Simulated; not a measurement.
# Charge state 0 of B_N in AlN (F-43m), part 2 of 2

One charge state (0) of a substitutional impurity in AlN (F-43m), run in a cell of 54 host atoms with 1 N taken out and 1 B put in.

Plane-wave PAW DFT, r2SCAN; relaxation and single points of a defect supercell.

So far: The structure; Geometry, r2SCAN.

## Step 3: Levels and charges at this geometry

Level of this step: plane-wave PAW DFT, r2SCAN; single point of a neutral defect supercell on the structure relaxed with r2SCAN; PAW set soft_1.

The relaxed structure is kept and the sampling changed to a 2×2×2 shifted mesh. This run also reports how far each state near the gap is spread, and the spin density at the nuclei.

The sampling is now a 2×2×2 shifted mesh.

File q0_M2.point/input.yaml:

```yaml
crystal:
  checkpoint: "../q0_M2.relax.run"
  host: checkpoint
basis:
  ecutwfc: 500
  xc_grid: 2
hamiltonian:
  xc: r2scan
  pseudopotentials: { kind: paw, paw: { folder: soft_1 } }
kpoints:
  mp_grid: { grid: [2, 2, 2], shift: [0.5, 0.5, 0.5] }
magnetization:
  spin_polarized: true
  initial_magnetization: 2
  spin_locking: { lock_magnetization: hard }
scf:
  occupations: { method: fermi_dirac, width: 0.01 }
  max_iter: 80
output:
  forces: true
  eigenvalues: true
  charged_corrections:
    epsilon: 4.64
    static_epsilon: 8.51
    defect_position: [0.416667, 0.416667, 0.416667]
  eigenstates: { localisation: true }
  populations: true
  efg: {}
  band_densities: [{ bands: [v1, v1] }, { bands: [c1, c1] }]
  write_density: true
  write_potential: true
  volumetric_format: npy
  elf: true
checkpoint:
  read: "../q0_M2.relax.run"
  write: "../q0_M2.point.run"
  compress: false
  write_wavefunctions: false
  write_every: 100000
```

The run is started by

```
$ dft run input.yaml --threads 4 --pin off --max-ram 7536MiB --backend cpu --events-out ev --progress --plain --runs-dir out
```

Numbers of over 12 decimals in the logs are rounded to 6 here.

What it wrote:

```text
[...]
crystal.checkpoint: the structure is that of <dir>, a `relax` run, at its step 7: its result, under r2scan at a charge of 0 e; 54 atoms read, 0 with a starting moment; crystal.structure_sha256 for this input is
[...]
Crystal: 54 atoms, lattice volume = 563.102 Å³
Basis set: ecut = 500 eV, 14331 PW (Γ), exchange–correlation on 144×144×144 points (8 copies of the dense FFT grid, shifted against one another)
Bands: 162, of which v1, the nominal top of the filled ones, is band 107 counted from 1 (106 counted from 0)
Symmetry: 1 space group operations
[...]
k-points: 4 of 8 (time reversal used)
[...]
Stability of the state it starts from, as read at its close in the collinear treatment: not read, because the mixer in use, unlike msr1, does not test its closes by its own steps (another_mixer); its run was given moments
Starting moments: Σ|m| = 2 μB on 54 of 54 sites; this step starts from the density that it was given
[...]
SCF iter  12: F=-24831.986350 eV  HF=-24831.986350 eV  |F-HF|=1.02e-9  |Δ(HF+E_count)|=   3.90e-9  Δρ=5.18e-7 (↑5.18e-7 ↓5.00e-7)  dr2=3.66e-9  dr2_τ=3.80e-11  dr2_m=4.68e-10  M=2.000 μB ∫|m|=2.140 μB  ethr=2.10e-11  ⟨swp⟩=7.0  Hψ=5413  notcnv=0
SCF 1 converged in 12 iterations: F = -24831.986350 eV  dr2 = 3.66e-9
[...]
this state was not tested for a lower state beside it, because the mixer in use, unlike msr1, does not test its closes by its own steps (another_mixer; see scf.mixing.algorithm and scf.lower_state_search)
SCF converged after 12 iterations
Magnetization: 2.0000 μB (108.0000 up, 106.0000 down)
Absolute magnetization: 2.1457 μB (∫|ρ↑−ρ↓|, with the PAW one-centre terms)
[...]
Per-site moments (μB) at R_I (Å): [(-2.0014127781100163e-5, 0.779956), (0.000467793, 0.778304), (0.00341134, 0.774883), [... 51 left out ...]
Free energy (F): -24831.986350 eV
[...]
Internal energy: -24831.986350 eV  (E = F + TS)
E sigma→0 (E₀):  -24831.986350 eV
Fermi energy:    8.757425 (↑ 9.550130, ↓ 8.757425) eV
[...]
--- Forces (eV/Å), atoms counted from 1 ---
  atom   1  Al     0.03915272     0.04275130     0.03857259
  atom   2  N     -0.02846767    -0.03087599    -0.02628566
  [... 9 atoms left out ...]
  atom  12  N     -0.08190957    -0.00592486     0.00663026
  [... 3 atoms left out ...]
  atom  16  N     -0.07984270     0.00182553    -0.01039618
  [... 7 atoms left out ...]
  atom  24  N     -0.00533320    -0.08457448     0.00658188
  [... 2 atoms left out ...]
  atom  27  Al    -0.00940291     0.00700551     0.02525187
  atom  28  B     -0.03577386    -0.04564515    -0.06624690
  atom  29  Al     0.06395299     0.05528473    -0.03989419
  [... 2 atoms left out ...]
  atom  32  N     -0.00117312     0.00843157    -0.08754786
  atom  33  Al     0.06342179    -0.05434514     0.06028852
  [... 10 atoms left out ...]
  atom  44  N      0.00927625    -0.00312624    -0.08647875
  atom  45  Al    -0.06716881     0.05811723     0.06248130
  [... 9 atoms left out ...]
  max |Σ_I F_I| component: 1.56e-2 eV/Å
--- PAW observables at the nuclei: V_zz in 10²¹ V/m², potentials from the cell's mean, atoms counted from 1 ---
  [... 22 lines on atoms farther from the defect left out ...]
  atom  12  N  V_zz =    -0.279403   η = 0.9937   by run symmetry: allowed
            electrostatic potential = -516.486308 V   contact ρ = 1411.155226 e/Å³   contact ρ_s (e/Å³): all electrons +0.241295, valence +0.304816
  [... 6 lines on atoms farther from the defect left out ...]
  atom  16  N  V_zz =    -0.278395   η = 0.9777   by run symmetry: allowed
[...]
atom  24  N  V_zz =    -0.281304   η = 0.9711   by run symmetry: allowed
[...]
atom  27  Al V_zz =    -2.258472   η = 0.0332   by run symmetry: allowed
[...]
atom  28  B  V_zz =    -2.926364   η = 0.0003   by run symmetry: allowed
[...]
atom  29  Al V_zz =    +1.366069   η = 0.6383   by run symmetry: allowed
[...]
atom  32  N  V_zz =    -0.286569   η = 0.9134   by run symmetry: allowed
[...]
atom  33  Al V_zz =    +1.453938   η = 0.5577   by run symmetry: allowed
[...]
atom  44  N  V_zz =    -0.284311   η = 0.9132   by run symmetry: allowed
[...]
atom  45  Al V_zz =    +1.517562   η = 0.5058   by run symmetry: allowed
[...]
--- Band table (eV; the first three rows and the last of 8) ---
[...]
[... further k-points left out ...]
--- Löwdin populations: 54 sites ---
  site symbol       q [e]    m [muB]
     0     Al      1.8861    -0.0002
     1      N      6.0472     0.0007
  [... 9 atoms left out ...]
    11      N      6.0344     0.0609
  [... 3 atoms left out ...]
    15      N      6.0345     0.0608
  [... 7 atoms left out ...]
    23      N      6.0343     0.0609
  [... 2 atoms left out ...]
    26     Al      2.0019    -0.0283
    27      B      3.9432     1.2640
    28     Al      1.9499     0.0835
  [... 2 atoms left out ...]
    31      N      6.0343     0.0609
    32     Al      1.9484     0.0866
  [... 10 atoms left out ...]
    43      N      6.0345     0.0606
    44     Al      1.9472     0.0891
  [... 9 atoms left out ...]
  spilling = 0.007969 (of n_electrons = 214.000000)
--- Band densities, each state counted as filled ---
  window                                       electrons  max residual (eV)  cut levels
  bands: [v1, v1]                    1.000000 + 1.000000             2.7e-4           0
  bands: [c1, c1]                    1.000000 + 1.000000             2.9e-4           0
```

It took 2.3 min on 4 threads of Arm Neoverse V1, shared host; peak memory 2.9 GiB.

Under r2SCAN at a 2×2×2 shifted mesh the largest force component on this structure is 0.09 eV/Å.

From eigenstates.tsv, first k-point; energies on the run's zero. The participation number counts the atoms that a state is spread over, of 54; bands count from 0.

```
spin  band  energy (eV)  occupation  participation  largest share on  share
down   100        6.305        1.00           30.0               N16   0.05
down   101        6.360        1.00           28.3               N26   0.07
down   102        6.361        1.00           28.2               N10   0.07
down   103        6.561        1.00           25.4               N52   0.07
down   104        6.562        1.00           25.3               N36   0.07
down   105        8.356        1.00            4.5               B28   0.44
down   106        9.599        0.00            4.6               B28   0.43
down   107        9.608        0.00            4.6               B28   0.43
down   108       11.691        0.00           46.9              Al27   0.04
down   109       11.806        0.00           49.4               Al3   0.03
down   110       11.808        0.00           49.4              Al19   0.03
  up   102        6.332        1.00           28.7               N50   0.06
  up   103        6.542        1.00           24.1               N52   0.08
  up   104        6.543        1.00           24.1                N6   0.07
  up   105        7.756        1.00            5.0               B28   0.41
  up   106        7.758        1.00            5.0               B28   0.41
  up   107        8.047        1.00            4.6               B28   0.43
  up   108       11.681        0.00           46.9              Al27   0.04
  up   109       11.768        0.00           49.8              Al19   0.03
  up   110       11.769        0.00           49.8               Al3   0.03
  up   111       12.205        0.00           51.2               N42   0.03
  up   112       12.545        0.00           48.1              Al29   0.04
```

Under r2SCAN at the first k-point of a 2×2×2 shifted mesh, the highest filled state is spin down, spread over 4 of 54 atoms, and the lowest empty one, 1.24 eV above it, is spin down, spread over 5 of 54 atoms.

Valence electrons by atom (Löwdin), nearest atoms first, with the excess over far atoms of the same element, which can also hold differences between inequivalent host sites (the log counts sites from 0):

```
atom  distance from the centre (Å)  electrons  excess
 B28                          0.09      3.943       -
Al45                          2.00      1.947   0.059
Al33                          2.01      1.948   0.060
Al29                          2.01      1.950   0.062
Al27                          2.07      2.002   0.114
 N32                          3.11      6.034  -0.013
 N44                          3.11      6.035  -0.012
 N24                          3.11      6.034  -0.013
```

The largest moments in the atoms' spheres: B28 0.55, N32 0.05, N24 0.05, N12 0.05, N16 0.05, N44 0.05 μB.

Contact couplings A = (2/3) μ0 ge μB gN μN ρs / (2S h), for each element's most abundant magnetic isotope:

```
atom  isotope  distance from the centre (Å)  contact spin density (e/Å³)  A (MHz)
Al45     27Al                          2.00                        0.947     81.8
Al33     27Al                          2.01                        0.916     79.1
Al29     27Al                          2.01                        0.879     75.9
Al27     27Al                          2.07                       -0.418    -36.1
 B28      11B                          0.09                        0.167     17.8
Al19     27Al                          4.76                        0.125     10.8
 Al7     27Al                          4.76                        0.125     10.8
 Al3     27Al                          4.76                        0.124     10.7
 N24      14N                          3.11                        0.242      5.8
 N32      14N                          3.11                        0.242      5.8
```

Spin density in the ac plane at fractional y = 0.417, through the centre, with atoms of N and B within 0.45 Å of it.

Values in e/Å³, 13 rows by 16 columns, each cell a mean:
```
0.00 0.00 0.00 0.00 0.00 0.00 0.00 0.00 0.00 0.00 0.00 0.00 0.00 0.01 0.01 0.00
0.01 0.00 0.00 0.00 0.00 0.00 0.00 0.00 0.00 0.00 0.00 0.00 0.00 0.00 0.00 0.01
0.04 0.02 0.00 0.00 0.00 0.00 0.01 0.01 0.00 0.00 0.00 0.00 0.00 0.00 0.00 0.01
0.00 0.05 0.06 0.00 0.00 0.00 0.01 0.01 0.00 0.00 0.00 0.00 0.00 0.00 0.00 0.00
0.00 0.01 0.01 0.00 0.01 0.01 0.00 0.00 0.00 0.00 0.00 0.00 0.00 0.00 0.00 0.00
0.00 0.00 0.00 0.01 0.07 0.11 0.04 0.00 0.00 0.00 0.00 0.00 0.00 0.00 0.00 0.00
0.00 0.00 0.00 0.01 0.08 0.23 0.15 0.01 0.00 0.00 0.00 0.01 0.00 0.00 0.00 0.00
0.01 0.02 0.02 0.00 0.02 0.10 0.15 0.13 0.07 0.02 0.00 0.02 0.01 0.01 0.00 0.00
0.00 0.00 0.01 0.00 0.00 0.00 0.05 0.22 0.19 0.08 0.01 0.00 0.00 0.00 0.00 0.00
0.00 0.00 0.00 0.00 0.00 0.00 0.00 0.04 0.07 0.05 0.01 0.00 0.00 0.00 0.00 0.00
0.00 0.00 0.00 0.00 0.00 0.00 0.00 0.00 0.00 0.00 0.00 0.02 0.01 0.00 0.00 0.00
0.00 0.00 0.00 0.00 0.00 0.00 0.02 0.01 0.00 0.00 0.01 0.08 0.03 0.00 0.00 0.00
0.00 0.00 0.00 0.00 0.00 0.00 0.01 0.01 0.00 0.00 0.00 0.00 0.03 0.03 0.01 0.00
```
Columns run along a (9.3 Å), rows up along c (9.3 Å). Atoms in or near the plane, at fractional coordinates: N at (0.08, 0.08), N at (0.08, 0.42), N at (0.08, 0.75), N at (0.42, 0.08), B at (0.41, 0.41), N at (0.42, 0.75), N at (0.75, 0.08), N at (0.75, 0.42), N at (0.75, 0.75).

ELF in the ac plane at fractional y = 0.417, through the centre, with atoms of N and B within 0.45 Å of it. It is the smooth field of the valence electrons, not physical close to the nuclei.

Values, 13 rows by 16 columns, each cell a mean:
```
0.22 0.45 0.54 0.46 0.14 0.17 0.42 0.56 0.54 0.25 0.12 0.30 0.48 0.54 0.37 0.11
0.75 0.52 0.18 0.08 0.35 0.73 0.64 0.29 0.09 0.19 0.65 0.72 0.41 0.12 0.11 0.52
0.74 0.58 0.66 0.25 0.41 0.77 0.58 0.69 0.40 0.23 0.72 0.67 0.64 0.55 0.16 0.60
0.80 0.47 0.75 0.68 0.23 0.70 0.62 0.60 0.80 0.33 0.56 0.73 0.47 0.82 0.51 0.37
0.37 0.66 0.69 0.59 0.18 0.21 0.53 0.65 0.68 0.33 0.11 0.48 0.68 0.71 0.52 0.08
0.54 0.32 0.15 0.15 0.44 0.74 0.61 0.29 0.13 0.16 0.48 0.51 0.27 0.14 0.13 0.39
0.80 0.74 0.43 0.15 0.56 0.70 0.72 0.77 0.38 0.22 0.71 0.78 0.71 0.38 0.14 0.65
0.73 0.32 0.74 0.41 0.59 0.77 0.22 0.50 0.81 0.39 0.61 0.65 0.37 0.78 0.36 0.54
0.62 0.75 0.79 0.67 0.24 0.75 0.84 0.61 0.80 0.59 0.21 0.66 0.75 0.79 0.60 0.14
0.30 0.30 0.34 0.29 0.15 0.28 0.46 0.51 0.43 0.33 0.26 0.29 0.31 0.33 0.23 0.21
0.83 0.69 0.30 0.08 0.43 0.78 0.69 0.36 0.10 0.21 0.68 0.81 0.62 0.21 0.11 0.59
0.72 0.40 0.72 0.37 0.38 0.76 0.47 0.66 0.52 0.23 0.71 0.60 0.49 0.69 0.25 0.56
0.77 0.66 0.77 0.74 0.22 0.65 0.71 0.67 0.82 0.35 0.43 0.79 0.63 0.82 0.58 0.24
```
Columns run along a (9.3 Å), rows up along c (9.3 Å). Atoms in or near the plane, at fractional coordinates: N at (0.08, 0.08), N at (0.08, 0.42), N at (0.08, 0.75), N at (0.42, 0.08), B at (0.41, 0.41), N at (0.42, 0.75), N at (0.75, 0.08), N at (0.75, 0.42), N at (0.75, 0.75).

Electrostatic potential energy in the ac plane at fractional y = 0.417, through the centre, with atoms of N and B within 0.45 Å of it. With pseudopotentials it is smooth inside the atoms' cores, unlike the true potential.

Ten even steps from '_' (-41 eV) to '@' (11 eV), each cell a mean:
```
**##@@@@@@%%##******%%@@@@@@%%******##%%@@@@@@##****
**##%%@@@@@@%%##****##@@@@@@@@%%******%%@@@@@@@@##**
##%%%%@@@@@@@@%%%%##%%@@@@@@@@@@%%####%%@@@@@@@@@@%%
%%##%%@@@@@@@@@@@@####%%@@@@@@@@@@%%##%%@@@@@@@@@@@@
++::--##@@@@@@@@%%==..--%%@@@@@@@@##--::++@@@@@@@@@@
**____::##@@%%%%%%==____--%%@@%%@@##::____**@@@@@@@@
%%==....**%%##**####--__::##%%####%%**..__==%%%%####
####**++##%%******####****%%##******####++**%%##****
**##%%@@@@@@##******%%@@@@@@%%******##%%@@@@@@##****
**##%%@@@@@@@@##****%%@@@@@@@@%%******%%@@@@@@@@##**
####%%@@@@@@@@@@%%%%%%@@@@@@@@@@%%####%%@@@@@@@@@@%%
####%%@@@@@@@@@@%%##%%@@@@@@@@@@@@%%####@@@@@@@@@@@@
++::==%%@@@@@@@@%%==--**@@@@@@@@@@##--::++@@@@@@@@@@
++____--%%@@@@@@%%--..::**@@@@@@@@%%--____++@@@@@@@@
##--__..**%%%%%%%%**::..--##%%####%%**::__--%%%%####
####++++##%%##**##%%##++++%%%%******####++**%%##****
**##%%@@@@%%******##%%@@%%@@%%##******%%@@@@@@##****
**##%%@@@@@@%%****##%%@@@@@@@@%%##****##@@@@@@@@##**
##%%%%@@@@@@@@%%####%%@@@@@@@@@@%%####%%@@@@@@@@@@%%
%%##%%@@@@@@@@@@@@%%%%@@@@@@@@@@@@%%##%%@@@@@@@@@@@@
++::--##@@@@@@@@%%==--**@@@@@@@@@@##--::**@@@@@@@@@@
**____::%%@@@@@@%%--____++@@@@%%@@##::____**@@@@@@@@
%%--__..**%%####%%**..__::##%%####%%++..__==%%######
##%%**++##%%******####==++####******####++**%%##****
```
Columns run along a (9.3 Å; values clipped at the 3rd and 97th percentile), rows up along c (9.3 Å). Atoms in or near the plane, at fractional coordinates: N at (0.08, 0.08), N at (0.08, 0.42), N at (0.08, 0.75), N at (0.42, 0.08), B at (0.41, 0.41), N at (0.42, 0.75), N at (0.75, 0.08), N at (0.75, 0.42), N at (0.75, 0.75).

From the caveats of place-levels on the r2SCAN run of this state at a 2×2×2 shifted mesh, each cut to its opening words:

- charge 0 (2 μB): its alignment with the host at atomic sites is doubtful: the mean over the far sites moves by +0.0762 eV from their farther parts to their nearer, more than [...]
- charge 0 (2 μB): flagged: stability check not made

## Step 4: Outcome

```
charge                                                                 : 0
total moment                                                           : 2.00 μB, locked in the input
energy gained in the first finished relaxation of this state as set up : 2.26 eV, from the randomly displaced start
largest displacement from the ideal sites                              : 0.18 Å
neighbours of B28                                                      : Al 1.97, Al 2.04, Al 2.04, Al 2.04, N 3.07, N 3.08, N 3.08, N 3.11, N 3.11, N 3.11, N 3.11, N 3.11, N 3.11 Å
move of B28 off its site                                               : 0.10 Å
highest filled state at the first k-point                              : spin down, spread over 4 of 54 atoms
lowest empty state at the first k-point                                : 1.24 eV above it, spin down, spread over 5 of 54 atoms
largest contact hyperfine coupling                                     : 82 MHz (27Al, Al45)
```

What this shows: At charge 0 the cell relaxes by 2.26 eV from its start (a figure that depends in part on that start) in its first finished relaxation; after the last one (r2SCAN) atoms stand up to 0.18 Å from the ideal sites; at the first k-point the highest filled state is spread over 4 of 54 atoms and the lowest empty one lies 1.24 eV above it. place-levels (r2SCAN) holds charge 0 at 2 μB (lowest) and 0 μB (0.66 eV over the lowest), and puts (+1/0) at 1.66 eV and (0/−1) at 2.49 eV above the valence top, with a gap of 3.92 eV. The energy fell by 2.262 eV from the randomly displaced start; against the sites as typed, Al27 ends farthest off, by 0.18 Å. Keep in mind: r2SCAN makes the gap too small and tends to spread out bound carriers.

[Logs are printed without paths, hosts, clocks, repeated set-up lines and the standing remarks that a program may print on its own settings, such as how far it seeks lower states.]

[Hosts, paths, dates, database ids (printed as entryN), source tags and the programs' standing remarks are cut or masked in the printed files.]

[A defect's name tells the site on which it was built; relaxed atoms can leave that site.]

[For some hosts the program warned that the k-mesh of the response run may be too coarse for force constants and the static dielectric constant; such warnings are not shown here.]
